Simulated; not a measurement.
# The ZnS/CdS superlattice along [001]: levels across the interface, part 4 of 4

Wanted: how the levels line up in the ZnS/CdS superlattice along [001]. Spin–orbit coupling is left out of the bands throughout.

DFT, LDA, plane-wave PAW, scalar-relativistic; PAW set soft_1.

So far, gap on the k-mesh (eV): step 3 (bands by layer) 1.19.

## (5) An end member: CdS

System of this step: CdS. Symmetry: I-4m2, No. 119, tetragonal system. Conventional cell: a = 4.049 Å, b = 4.049 Å, c = 5.951 Å, α = 90.00°, β = 90.00°, γ = 90.00°. Nearest to Cd lie 4 S at 2.51 Å. Nearest to S lie 4 Cd at 2.51 Å. Farther neighbours and most contacts between anions are not listed.

The pure end member fixes one end of the scale.

File input.yaml:

```yaml
crystal:
  lattice:
    - [4.0487166524, 0.0, 0.0]
    - [0.0, 4.0487166524, 0.0]
    - [0.0, 0.0, 5.950975]
  atoms:
    - { symbol: Cd, position: [0.0, 0.0, 0.0] }
    - { symbol: S, position: [0.5, 0.0, 0.25] }
    - { symbol: Cd, position: [0.5, 0.5, 0.5] }
    - { symbol: S, position: [0.0, 0.5, 0.75] }
kpoints:
  mp_grid: { grid: [8, 8, 6] }
scf:
  occupations: { method: fermi_dirac, width: 0.02 }
  n_extra_bands: 8
hamiltonian:
  xc: lda
  pseudopotentials: { kind: paw, paw: { folder: soft_1 }, xc_functional: pbe }
output:
  forces: true
  stress: true
  write_potential: true
  volumetric_format: []
  dos:
    projected: true
    de: 0.05
    e_range: [-30, 12]
    nscf_kmesh: { grid: [12, 12, 8] }
```

Launch:

```
$ dft run input.yaml --threads 4 --pin off --max-ram 11264MiB --backend cpu --events-out ev --progress --plain --runs-dir out
```

Numbers of over 12 decimals in the logs are rounded to 6 here.

Log:

```text
[...]
Crystal: 4 atoms, lattice volume = 97.549 Å³
Basis set: ecut = 420 eV, 1923 PW (Γ)
Bands: 34, of which v1, the nominal top of the filled ones, is band 26 counted from 1 (25 counted from 0)
Symmetry: 16 space group operations
[...]
k-points: 60 of 384 (time reversal used)
[...]
SCF iter   1: F=—  HF=-17977.513362 eV  |F-HF|=—  |Δ(HF+E_count)|=         —  Δρ=2.32e-2  dr2=4.43e-1  ethr=3.10e-3  ⟨swp⟩=7.6  Hψ=9459  notcnv=0
[...]
SCF iter   8: F=-17977.387218 eV  HF=-17977.387218 eV  |F-HF|=1.48e-9  |Δ(HF+E_count)|=   2.45e-8  Δρ=1.43e-6  dr2=3.19e-9  ethr=1.29e-10  ⟨swp⟩=6.2  Hψ=12036  notcnv=0
SCF 1 converged in 8 iterations: F = -17977.387218 eV  dr2 = 3.19e-9
[...]
SCF converged after 8 iterations
Free energy (F): -17977.387218 eV
[...]
Internal energy: -17977.387218 eV  (E = F + TS)
E sigma→0 (E₀):  -17977.387218 eV
Fermi energy:    7.348453 eV
[...]
--- Stress (GPa, compression-positive) ---
       -1.176015       0.000000       0.000000
        0.000000      -1.176015      -0.000000
        0.000000      -0.000000      -2.101279
  P = ⅓ Tr σ = -1.4844 GPa (-14.844 kbar)
--- Band table (eV; the first three rows and the last of 60) ---
  k-point 0: bands = [... 22 lower, 5.0009, 6.7812, 6.9114, 6.9114, 7.7669, 10.2603, 11.2643, 13.2052, ... 4 higher]
  k-point 1: bands = [... 22 lower, 5.1111, 6.1472, 6.7533, 6.7533, 8.4406, 10.3397, 11.2888, 12.8832, ... 4 higher]
  k-point 2: bands = [... 22 lower, 5.4197, 5.4197, 6.3545, 6.3545, 9.4213, 10.4840, 11.3381, 12.2205, ... 4 higher]
  k-point 59: bands = [... 22 lower, 4.4845, 4.4845, 4.5433, 4.5433, 11.9996, 11.9996, 12.0887, 12.0887, ... 4 higher]
```

The job ended after 10 s (4 threads of AMD EPYC 7B13 (Zen 3), shared host; peak memory 0.57 GiB).

Numbers from this step:

```
free energy                                    : -17977.3872 eV
Fermi energy                                   : 7.348 eV
pressure                                       : -1.484 GPa
gap on the k-mesh                              : 0.8554 eV
share of occupied states in no projected shell : 0.0115 of the occupied states in the window
```

This run's widths, added to any smearing of the DOS itself: Gaussian 0.6 eV, Lorentzian 0.05 eV. Table of intensity by binding energy, zero at the valence-band maximum; values in % of the maximum within 13 eV:

```csv
binding energy (eV),21.2 eV,150 eV,1486.7 eV,8047.8 eV,9251.7 eV
-1,0.0868,0.134,0.0235,0.0269,0.0282
0,2.25,3.56,0.380,0.366,0.372
1,18.7,29.8,2.95,3.01,3.11
2,18.6,29.9,2.89,3.43,3.65
3,4.53,7.82,1.08,2.23,2.54
4,11.3,19.9,2.56,7.87,9.38
5,0.571,0.904,0.219,0.394,0.444
6,0.626,0.700,0.610,0.655,0.665
7,42.9,44.4,44.3,45.9,46.2
8,35.2,35.7,34.3,34.2,34.2
9,0.389,0.426,0.386,0.405,0.409
10,0.131,0.196,0.141,0.180,0.188
11,-,0.395,0.154,0.354,0.395
12,-,37.8,10.7,34.2,39.1
13,-,0.661,0.196,0.639,0.735
```

Maxima picked by a test of local sharpness, so broad peaks and shoulders can be missing; peaks within 0.45 eV of a curve's cut are left out. Valence peaks, by row:

```
photon energy (eV)  binding energy (eV)  height (% of the maximum within 13 eV)  main shell  its share (%)
              21.2                 7.51                                     100       Cd 4d          95.73
              21.2                 4.06                                   11.63        S 3p          93.12
              21.2                 1.46                                   20.77        S 3p          93.35
               150                12.01                                   38.39        S 3s          92.54
               150                 7.51                                     100       Cd 4d          92.41
               150                 4.06                                   20.53        S 3p          86.01
               150                 1.46                                   33.21        S 3p          95.16
              1487                12.01                                   10.85        S 3s          75.74
              1487                 7.51                                     100       Cd 4d          99.41
              8048                12.06                                   34.78        S 3s          85.25
              8048                 7.51                                     100       Cd 4d          98.61
              8048                 4.06                                   8.084       Cd 5s          72.63
              9252                12.06                                   39.78        S 3s          85.33
              9252                 7.51                                     100       Cd 4d          98.39
              9252                 4.06                                   9.645       Cd 5s          76.02
```

From the valence-band maximum. The planar mean, electrostatic potential by z:

```
z (Å)  planar mean, electrostatic potential (eV)
 0.00                                      -2.31
 0.15                                      -2.16
 0.30                                      -1.77
 0.45                                      -1.28
 0.60                                     -0.843
 0.74                                     -0.683
 0.89                                     -0.923
 1.04                                      -1.40
 1.19                                      -1.87
 1.34                                      -2.11
 1.64                                      -2.11
 1.79                                      -1.87
 1.93                                      -1.40
 2.08                                     -0.923
 2.23                                     -0.683
 2.38                                     -0.843
 2.53                                      -1.28
 2.68                                      -1.77
 2.83                                      -2.16
 2.98                                      -2.31
 3.12                                      -2.16
 3.27                                      -1.77
 3.42                                      -1.28
 3.57                                     -0.843
 3.72                                     -0.683
 3.87                                     -0.923
 4.02                                      -1.40
 4.17                                      -1.87
 4.46                                      -2.17
 4.61                                      -2.11
 4.76                                      -1.87
 4.91                                      -1.40
 5.06                                     -0.923
 5.21                                     -0.683
 5.36                                     -0.843
 5.50                                      -1.28
 5.65                                      -1.77
 5.80                                      -2.16
```

The spectra weight each projected shell by its atomic cross section (Dirac–Hartree–Slater) and angular factor, for unpolarised light with the analyser at 54.7° from the beam. Broadening, on top of any smearing of the DOS itself: a Gaussian of 0.6 eV and a Lorentzian of 0.05 eV plus 0 times the binding energy (full widths), Fermi edge at 77 K. Curves are cut 10 eV under the photon energy, above any shell that the free atom's threshold puts out of reach, or at the lower edge of the window: 11 eV at 21.2 eV, 14 eV at 150 eV, 14 eV at 1486.7 eV, 14 eV at 8047.8 eV and 14 eV at 9251.7 eV. Dipole terms alone, which is rough above 3 keV; no background, satellites or final-state effects.

How the area divides among the shells (%):

| shell | 21.2 eV | 150 eV | 1486.7 eV | 8047.8 eV | 9251.7 eV |
| --- | --- | --- | --- | --- | --- |
| Cd 5s | 0.0 | 1.1 | 1.0 | 7.2 | 8.7 |
| Cd 4d | 62.9 | 42.8 | 88.1 | 71.0 | 67.9 |
| S 3s | 0.0 | 14.3 | 6.3 | 18.5 | 20.3 |
| S 3p | 36.9 | 41.7 | 4.5 | 2.9 | 2.8 |

Cross sections used, in Mb an electron:

```csv
shell,21.2 eV,150 eV,1486.7 eV,8047.8 eV,9251.7 eV
Cd 5s,0.0084,0.012,3.6e-4,1.4e-5,1.0e-5
Cd 4d,0.96,0.037,0.0026,1.1e-5,6.4e-6
S 3s,-,0.067,9.8e-4,1.5e-5,1.0e-5
S 3p,1.1,0.071,2.5e-4,8.4e-7,5.0e-7
```

## (6) Outcome

What this shows: No offset is given: the bulk runs kept a spacing along [001] that differs by 6.7 % from that of the relaxed layers, so they aren't the layers' strain state. A full set of core levels wasn't obtained in this session. At 21.2 eV the valence spectrum has its highest listed peaks within 10.7 eV at 1.7 eV (S 3p), 4.3 eV (S 3p), 6.4 eV (Zn 3d) and 7.6 eV (Cd 4d). At 1486.7 eV the valence spectrum has its highest listed peaks within 13 eV at 6.4 eV (Zn 3d) and 7.6 eV (Cd 4d). The shell named is the one with most of the intensity, cross sections included, not always the one with most states there. In the main run, from 1486.7 eV towards hard X-rays the S 3s share grows by 20 points, as its cross section falls more slowly with photon energy than those of the shells it gains on. Semilocal functionals put filled localised shells such as Zn 3d too near the top of the filled states. Spin–orbit coupling is left out, which matters for the heavy atoms here.

[Logs are printed without paths, hosts, clocks, repeated set-up lines and the standing remarks that a program may print on its own settings, such as how far it seeks lower states.]

[Hosts, paths, dates, database ids (printed as entryN), source tags and the programs' standing remarks are cut or masked in the printed files.]

[Maps of the electrostatic potential energy from the program leave out the sawtooth potential of an applied field or a dipole correction, so their vacuum need not be flat; work functions include it.]
